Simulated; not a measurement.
## Cost against accuracy in the optics of Nb2CSe2 (model structure)

Aim: to see which settings the spectrum of Nb2CSe2 (model structure) depends on, and what each costs. The cell was made here by substitution or stacking, whether or not such a phase is known.

Program: an electronic-structure code. Level of theory: DFT, PBE, plane-wave PAW, default files, scalar-relativistic, independent-particle optical response without local fields. Results are calculated unless marked as measured.

Report form: the programs' logs are mostly left out.

### 1. The starting structure

The cell holds 5 atoms: 2 Nb, 2 Se and 1 C. Its edges and angles: a = 3.418 Å, b = 3.418 Å, c = 34.788 Å, α = 90.0°, β = 90.0°, γ = 60.0°. All S replaced by Se in a single layer of Nb2CS2. Vacuum lies along c. The height across the vacuum is the one that the program set for its solve, not the one typed.

As a file:

```cif
data_structure
_symmetry_space_group_name_H-M 'P 1'
_symmetry_Int_Tables_number 1
_cell_length_a 3.4180
_cell_length_b 3.4180
_cell_length_c 34.7884
_cell_angle_alpha 90.000
_cell_angle_beta 90.000
_cell_angle_gamma 60.000
_cell_volume 351.97
loop_
_atom_site_label
_atom_site_type_symbol
_atom_site_fract_x
_atom_site_fract_y
_atom_site_fract_z
_atom_site_occupancy
Nb1 Nb 0.33333 0.33333 0.27452 1
Nb2 Nb 0.66667 0.66667 0.33668 1
Se3 Se 0.33333 0.33333 0.38457 1
Se4 Se 0.66667 0.66667 0.22664 1
C5 C 0.00000 0.00000 0.30560 1
```

### 2. Relaxation

The structure was built or cut out here, so it is relaxed before any spectrum is computed.

This step: DFT, PBE, plane-wave PAW, default files, scalar-relativistic, relaxation.

File input.yaml:

```yaml
crystal:
  lattice:
    - [3.41797068, 0.0, 0.0]
    - [1.70898534, 2.96004944, 0.0]
    - [0.0, 0.0, 21.26276667]
  atoms:
    - { symbol: Nb, position: [0.33333333, 0.33333333, 0.44915454] }
    - { symbol: Nb, position: [0.66666667, 0.66666667, 0.55084546] }
    - { symbol: Se, position: [0.33333333, 0.33333333, 0.62919746] }
    - { symbol: Se, position: [0.66666667, 0.66666667, 0.37080254] }
    - { symbol: C, position: [0.0, 0.0, 0.5] }
  periodic: [true, true, false]
kpoints:
  mp_grid: { grid: [9, 9, 1] }
scf:
  occupations: { method: fermi_dirac, width: 0.05 }
hamiltonian:
  xc: pbe
  pseudopotentials: { kind: paw }
output:
  forces: true
  stress: true
relax:
  f_tol: 0.02
  max_steps: 50
  cell: {}
```

The run is started by

```sh
$ dft run input.yaml --threads 4 --pin off --max-ram 8192MiB --backend cpu --events-out ev --progress --plain --runs-dir out
```

It took 8.2 s on 4 threads of Intel Xeon 6975P-C (Granite Rapids), shared host; peak memory 0.79 GiB.

With the open boundary the program solves in a cell lengthened to 34.8 Å along the normal; volumes below are of that cell.

Step by step:

```
step  energy less that of the first step (eV)  largest force component (eV/Å)  volume (Å³)
   1                                   0.0000                          1.5498       351.97
   2                                  -0.3071                          0.1066       346.26
   3                                  -0.3550                          0.1175       337.92
   4                                  -0.3637                          0.0425       332.85
   5                                  -0.3637                          0.0009       333.18
  6*                                  -0.3620                          0.0008       333.18
```

Relaxation steps marked * repeat the geometry before them on a plane-wave basis chosen anew for their cell, so energy and pressure can jump there.

Forces are held to the 12 operations that the run works with; a distortion that breaks them can't arise in this run.

| cell as run | before | after | change |
| --- | --- | --- | --- |
| a (Å) | 3.418 | 3.325 | -2.7 % |
| b (Å) | 3.418 | 3.325 | -2.7 % |

The atoms that moved most (Å, along periodic axes as changes of fractional coordinates times the final cell, across vacuum about the mean position):

```csv
atom,dx,dy,dz,length
Se4,0.000,0.000,-0.227,0.227
Se3,0.000,0.000,0.227,0.227
Nb2,0.000,0.000,0.081,0.081
Nb1,0.000,0.000,-0.081,0.081
```

The relaxed structure:

```xyz
5
Lattice="3.3255 0.0000 0.0000 1.6627 2.8800 0.0000 0.0000 0.0000 34.7884" Properties=species:S:1:pos:R:3
Nb    1.6627    0.9600    9.4693
Nb    3.3255    1.9200   11.7935
Se    1.6627    0.9600   13.6054
Se    3.3255    1.9200    7.6573
C     0.0000    0.0000   10.6314
```

The relaxation ends with a largest force component of 7.9e-4 eV/Å.

### 3. Spectrum

The spectrum is a sum over vertical transitions between filled and empty bands at the fixed density, so many empty bands are needed.

This step: DFT, PBE, plane-wave PAW, default files, scalar-relativistic, independent-particle optical response without local fields.

File input.yaml:

```yaml
crystal:
  lattice:
    - [3.3254829295, 0.0, 0.0]
    - [1.6627414647, 2.8799526968, 0.0]
    - [0.0, 0.0, 20.95]
  atoms:
    - { symbol: Nb, position: [0.3333333333, 0.3333333333, 0.4445292573] }
    - { symbol: Nb, position: [0.6666666667, 0.6666666667, 0.5554707427] }
    - { symbol: Se, position: [0.3333333333, 0.3333333333, 0.6419596905] }
    - { symbol: Se, position: [0.6666666667, 0.6666666667, 0.3580403095] }
    - { symbol: C, position: [0.0, 0.0, 0.5] }
kpoints:
  mp_grid: { grid: [12, 12, 1] }
scf:
  occupations: { method: fermi_dirac, width: 0.05 }
hamiltonian:
  xc: pbe
  pseudopotentials: { kind: paw }
output:
  optics:
    e_range: [0, 20]
    de: 0.05
    sigma: 0.1
    drude_damping: 0.03
    nscf_kmesh: { grid: [18, 18, 1] }
    bands: { spectra_wanted_up_to: 20 }
```

It took 36 s on 4 threads; peak memory 1.8 GiB; 2.3 min of CPU time.

Numbers from this step:

```
strongest absorbance peak                           : 3.461 eV
peak absorbance                                     : 23.20 %
bands summed                                        : 113
spectra valid up to                                 : 27.84 eV
program's estimate of the k-sum error in Im epsilon : 0.11 %
electrons in the f-sum                              : 37.54
```

The absorbance of the free sheet, E ∥ x or y has structure finer than the step of the table below, so its rows give means over 0.5 eV, whole bins alone (the curve runs from 0.3 to 20 eV). Peaks (eV: height): 3.45: 23.2, 4.65: 22.5, 5.85: 18.1, 6.55: 21.8, 7.30: 19.9, 8.85: 19.0, 10.40: 19.6.

The absorbance of the free sheet, E ∥ x or y by photon energy; means over each step:

photon energy (eV), absorbance of the free sheet, E ∥ x or y (%) and a bar from the least value:
```
      1.0       12.7 ################
      1.5        9.7 ##########
      2.0        7.0 #####
      2.5       11.9 ##############
      3.0       13.6 ##################
      3.5       20.4 ##############################
      4.0       19.2 ############################
      4.5       20.4 ##############################
      5.0       18.3 ##########################
      5.5       16.8 #######################
      6.0       15.2 ####################
      6.5       17.5 #########################
      7.0       16.9 ########################
      7.5       17.8 #########################
      8.0       14.3 ###################
      8.5       16.4 #######################
      9.0       17.5 #########################
      9.5       16.6 #######################
     10.0       15.5 #####################
     10.5       18.2 ##########################
     11.0       13.5 #################
     11.5       13.1 #################
     12.0       11.8 ##############
     12.5       11.2 #############
     13.0       12.0 ###############
     13.5       10.6 ############
     14.0       10.0 ###########
     14.5        9.6 ##########
     15.0        8.0 #######
     15.5        8.5 ########
     16.0        6.7 #####
     16.5        6.1 ####
     17.0        5.5 ###
     17.5        5.9 ####
     18.0        5.2 ##
     18.5        4.6 #
     19.0        4.0 
     19.5        4.0
```

### 4. Spin-orbit coupling

Spin-orbit coupling splits p, d and f bands, most on heavy atoms, and doubles the states to solve for.

This step: DFT, PBE, plane-wave PAW, default files, with spin-orbit coupling, independent-particle optical response without local fields.

Edit input.yaml of step 3 so:

```diff
@@ -17,3 +17,6 @@
   xc: pbe
-  pseudopotentials: { kind: paw }
+  pseudopotentials: { kind: paw_fr }
+magnetization:
+  noncollinear: true
+  spin_orbit: true
 output:
```

Run time: 9 min. Hardware: 4 threads; peak memory 3.9 GiB.

Numbers from this step:

- strongest absorbance peak: 3.455 eV
- peak absorbance: 22.73 %
- bands summed: 225
- spectra valid up to: 27.83 eV
- electrons in the f-sum: 37.51

The absorbance of the free sheet has structure finer than the step of the table below, so its rows give means over 0.5 eV, whole bins alone (the curve runs from 0.3 to 20 eV). Peaks (eV: height): base run 3.45: 23.2, 4.65: 22.5, 5.85: 18.1, 6.55: 21.8, 7.30: 19.9, 8.85: 19.0, 10.40: 19.6; spin-orbit coupling 3.45: 22.7, 4.70: 22.3, 5.85: 18.1, 6.60: 21.5, 7.25: 20.1, 8.85: 18.8, 10.40: 19.4.

The runs together. Absorbance of the free sheet against photon energy; means over each step:

```
photon energy (eV)  base run (%)  spin-orbit coupling (%)
               1.0          12.7                     12.8
               1.5          9.67                     9.15
               2.0          6.95                     7.45
               2.5          11.9                     11.9
               3.0          13.6                     13.7
               3.5          20.4                     20.3
               4.0          19.2                     19.1
               4.5          20.4                     20.1
               5.0          18.3                     18.5
               5.5          16.8                     16.7
               6.0          15.2                     15.4
               6.5          17.5                     17.5
               7.0          16.9                     17.0
               7.5          17.8                     17.6
               8.0          14.3                     14.6
               8.5          16.4                     16.3
               9.0          17.5                     17.6
               9.5          16.6                     16.6
              10.0          15.5                     15.5
              10.5          18.2                     18.1
              11.0          13.5                     13.6
              11.5          13.1                     13.1
              12.0          11.8                     11.9
              12.5          11.2                     11.3
              13.0          12.0                     12.0
              13.5          10.6                     10.6
              14.0          10.0                     10.0
              14.5          9.56                     9.49
              15.0          8.04                     8.13
              15.5          8.48                     8.48
              16.0          6.67                     6.70
              16.5          6.07                     6.08
              17.0          5.54                     5.54
              17.5          5.92                     5.93
              18.0          5.23                     5.26
              18.5          4.56                     4.56
              19.0          3.99                     4.01
              19.5          4.05                     4.05
```

The strongest peak hardly moves (3.461 to 3.455 eV), at 15 times the base run's time.

### 5. Functional r2SCAN

r2SCAN is a meta-GGA; through the kinetic-energy density it tends to open gaps somewhat over a GGA.

This step: DFT, r2SCAN, plane-wave PAW, default files, scalar-relativistic, independent-particle optical response without local fields.

Edit input.yaml of step 4 so:

```diff
@@ -16,7 +16,4 @@
 hamiltonian:
-  xc: pbe
-  pseudopotentials: { kind: paw_fr }
-magnetization:
-  noncollinear: true
-  spin_orbit: true
+  xc: r2scan
+  pseudopotentials: { kind: paw }
 output:
```

It took 67 s on 4 threads; peak memory 2.2 GiB; 4.2 min of CPU time.

Numbers from this step:

* strongest absorbance peak: 4.944 eV
* peak absorbance: 22.89 %
* bands summed: 113
* spectra valid up to: 28.79 eV
* program's estimate of the k-sum error in Im epsilon: 0.13 %
* electrons in the f-sum: 39.21

The absorbance of the free sheet has structure finer than the step of the table below, so its rows give means over 0.5 eV, whole bins alone (the curve runs from 0.3 to 20 eV). Peaks (eV: height): base run 3.45: 23.2, 4.65: 22.5, 5.85: 18.1, 6.55: 21.8, 7.30: 19.9, 8.85: 19.0, 10.40: 19.6; functional r2SCAN 3.80: 20.6, 4.95: 22.9, 6.25: 17.5, 6.95: 21.0, 7.60: 19.5, 9.35: 18.1, 11.20: 20.1.

The runs together. Absorbance of the free sheet against photon energy; means over each step:

```
photon energy (eV)  base run (%)  functional r2SCAN (%)
               1.0          12.7                   13.7
               1.5          9.67                   8.91
               2.0          6.95                   6.27
               2.5          11.9                   8.91
               3.0          13.6                   13.0
               3.5          20.4                   16.0
               4.0          19.2                   19.3
               4.5          20.4                   19.3
               5.0          18.3                   20.6
               5.5          16.8                   17.5
               6.0          15.2                   15.9
               6.5          17.5                   14.0
               7.0          16.9                   17.7
               7.5          17.8                   17.4
               8.0          14.3                   16.1
               8.5          16.4                   14.3
               9.0          17.5                   15.6
               9.5          16.6                   17.1
              10.0          15.5                   16.8
              10.5          18.2                   15.1
              11.0          13.5                   18.1
              11.5          13.1                   16.3
              12.0          11.8                   13.2
              12.5          11.2                   13.2
              13.0          12.0                   11.6
              13.5          10.6                   12.4
              14.0          10.0                   11.7
              14.5          9.56                   11.5
              15.0          8.04                   10.2
              15.5          8.48                   8.82
              16.0          6.67                   9.17
              16.5          6.07                   7.92
              17.0          5.54                   6.59
              17.5          5.92                   6.03
              18.0          5.23                   5.96
              18.5          4.56                   6.06
              19.0          3.99                   5.37
              19.5          4.05                   4.75
```

The strongest peak goes from 3.46 to 4.94 eV, at 1.9 times the base run's time.

(Part 1 of 2 ends here.)

[Logs are printed without paths, hosts, clocks, repeated set-up lines and the standing remarks that a program may print on its own settings, such as how far it seeks lower states.]

[Hosts, paths, dates, database ids (printed as entryN), source tags and the programs' standing remarks are cut or masked in the printed files.]
